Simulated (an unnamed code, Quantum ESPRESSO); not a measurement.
## AlN: heat capacity C_V against temperature, fitted and tested on a withheld row

System: AlN, 1 Al and 1 N in the cell, space group Fm-3m. Cell as run: a = 2.841, b = 2.841, c = 2.841 Å, angles 60.0, 60.0, 60.0°, 2 atoms.

Method: DFT LDA, scalar-relativistic, plane waves, GBRV ultrasoft pseudopotentials (Quantum ESPRESSO 7.5). Settings shared by all rows: cutoff 45 Ry, 8×8×8 k-mesh, fixed occupations, 4×4×4 q-mesh, acoustic sum rule “simple”, DOS mesh 19×19×19. QE GBRV and the unnamed code, PseudoDojo differ by 3.7 cm⁻¹ in the root mean square and by 7.2 cm⁻¹ at most, 0.8 % of the highest mode compared (acoustic modes at Γ left out; ph.x's values are those before the sum rule); the two use different potentials, and the cell was not relaxed for the second set. These are harmonic frequencies at zero temperature: anharmonic shifts and linewidths and thermal expansion are left out. The structure comes from a database and need not be the phase that is stable at ambient conditions.

Harmonic thermodynamic functions per atom, summed over the density of states scaled to three modes an atom; melting is ignored.

Computed values, one withheld:

```tsv
temperature (K)	heat capacity C_V (J/mol-atom/K)
0	0.00
50	0.21
100	2.45
200	10.26
300	15.85
400	19.03
500	20.87
600	21.99
700	22.72
800	23.21
900	?
1000	23.81
```

Fit the rows given and predict the heat capacity C_V at temperature = 900 K.

**Law.** At high temperature the harmonic heat capacity approaches 3R as C_V = 3R (1 − Θ²/20T²), a straight line in 1/T², with Θ the second-moment Debye temperature. Only rows above 0.85 × 3R are used. In symbols, C_V = c0 + c1 (10⁴/T²), with heat capacity C_V in J/mol-atom/K.

**Fit.** Least squares on 4 rows: the means are 0.0184528 for 10⁴/T² and 22.9325 for the value; the sums about the means are Sxx = 1.7023e-4 and Sxy = -0.0174065. So c1 = Sxy/Sxx = -102.254 and c0 = 22.9325 − c1 × 0.0184528 = 24.8194.

```tsv
temperature (K)	10⁴/T²	computed	fit	computed − fit
600	0.027778	21.99	21.979	0.011
700	0.020408	22.72	22.733	-0.013
800	0.015625	23.21	23.222	-0.012
1000	0.01	23.81	23.797	0.013
```

The intercept, 24.82, stands against 3R = 24.94 J/(mol K). From the slope, Θ = √(−20 × 10⁴ c1 / c0) = 908 K. The 1/T⁴ term that the line leaves out flattens the slope, so this Θ is somewhat low.

**Prediction.** At temperature = 900 K, 10⁴/T² = 0.012346, so the law predicts 23.557 J/mol-atom/K. The computed value is 23.56 J/mol-atom/K, within one unit of its last digit of the prediction. The row lies between fitted rows, so this is an interpolation. The miss is of the size of the rounding of the printed values.

Measured cost of this study's runs, whether or not they are used above (LDA, AlN, 2 atoms, k-mesh 8×8×8, cutoff 45 Ry), on shared hosts:

| program | run | q-mesh | hardware | wall time |
| --- | --- | --- | --- | --- |
| Quantum ESPRESSO's pw.x | SCF | – | 2 MPI ranks of Arm Neoverse V2 | 1.7 s |
| Quantum ESPRESSO's ph.x | phonons by linear response | 4×4×4 | 2 MPI ranks of Arm Neoverse V2 | 4.1 min |
| Quantum ESPRESSO's matdyn.x | phonon density of states | 4×4×4 | 1 thread of Arm Neoverse V2 | 11 s |

Each time is that of one step. Some steps read the files of earlier runs, which need not all be listed here.

[Host names and launcher messages were left out of these logs when they were recorded.]

[Logs are printed without paths, hosts, clocks, repeated set-up lines and the standing remarks that a program may print on its own settings, such as how far it seeks lower states.]

[Hosts, paths, dates, database ids (printed as entryN), source tags and the programs' standing remarks are cut or masked in the printed files.]
